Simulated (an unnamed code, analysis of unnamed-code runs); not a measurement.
Records of electronic-structure calculations.

## BaNiF4 (Cmc2_1): does an added hole stay on F?

The cell holds 48 atoms: 8 Ba, 8 Ni and 32 F. Its edges and angles: a = 8.290 Å, b = 11.557 Å, c = 7.525 Å, α = 90.0°, β = 106.0°, γ = 90.0°. It derives from BaNiF4 (space group Cmc2_1). Nearest the centre at fractional (0.591, 0.481, 0.365): F45 at 1.36 Å, F29 at 1.37 Å, Ni27 at 1.43 Å, Ba25 at 2.41 Å, F48 at 2.56 Å, F24 at 2.57 Å, F43 at 3.05 Å, F34 at 3.11 Å. The cell carries charge +1.

| Item | Value |
| --- | --- |
| method | plane-wave PAW DFT, PBEsol+U; relaxation of all atoms of a supercell at fixed charge in a uniform background; PAW set soft_1 (and 2 further levels or steps) |
| program | unnamed code and analysis of the unnamed code runs 0.2.0 |
| settings of one run | cutoff 420 eV, 1×1×1 k-mesh, smearing width 0.01 eV, sites (44, 28), host order antiferromagnetic in the unit cell, high spin, PAW set soft 1, cell from the host's, relaxed in a run of its own, Hubbard terms Ni d U_eff 5 eV; F p U_eff 6 eV |
| cost | 2 runs, 4.1 min in all on 4 threads of Arm Neoverse V2, shared host (the runs of this entry) |
| notes | The cell carries charge +1 in a uniform background. The run is spin-polarised, with a total moment of 1.00 μB a cell (absolute 16.04). One k-point samples the zone, so gaps and level spacings can miss the band edges. Limits: sampling at the zone centre alone can move energies of charged and open-shell states by tenths of an eV or more in cells of this size; the images are only 7.5 Å apart; gap and trapping depend on the U chosen (Ni d 5.0 eV, F p 6.0 eV); spin–orbit coupling, which can matter with heavy atoms, is left out. |
| carrier trapped on the chosen site | no |
| size of the moment change on that site | 0.01 μB |

With PBEsol+U (5, 6 eV) (Ni d 5.0 eV, F p 6.0 eV) the hole does not stay on the chosen F atom: it is spread over about 18 atoms in effect, so no hop between such sites was computed. The magnetic order was assumed and need not be the ground state; parallel spins on neighbours help a carrier to spread. The search for lower electronic states was switched off. Another U, a hybrid or another start may give another answer.

[Hosts, paths, dates, database ids (printed as entryN), source tags and the programs' standing remarks are cut or masked in the printed files.]
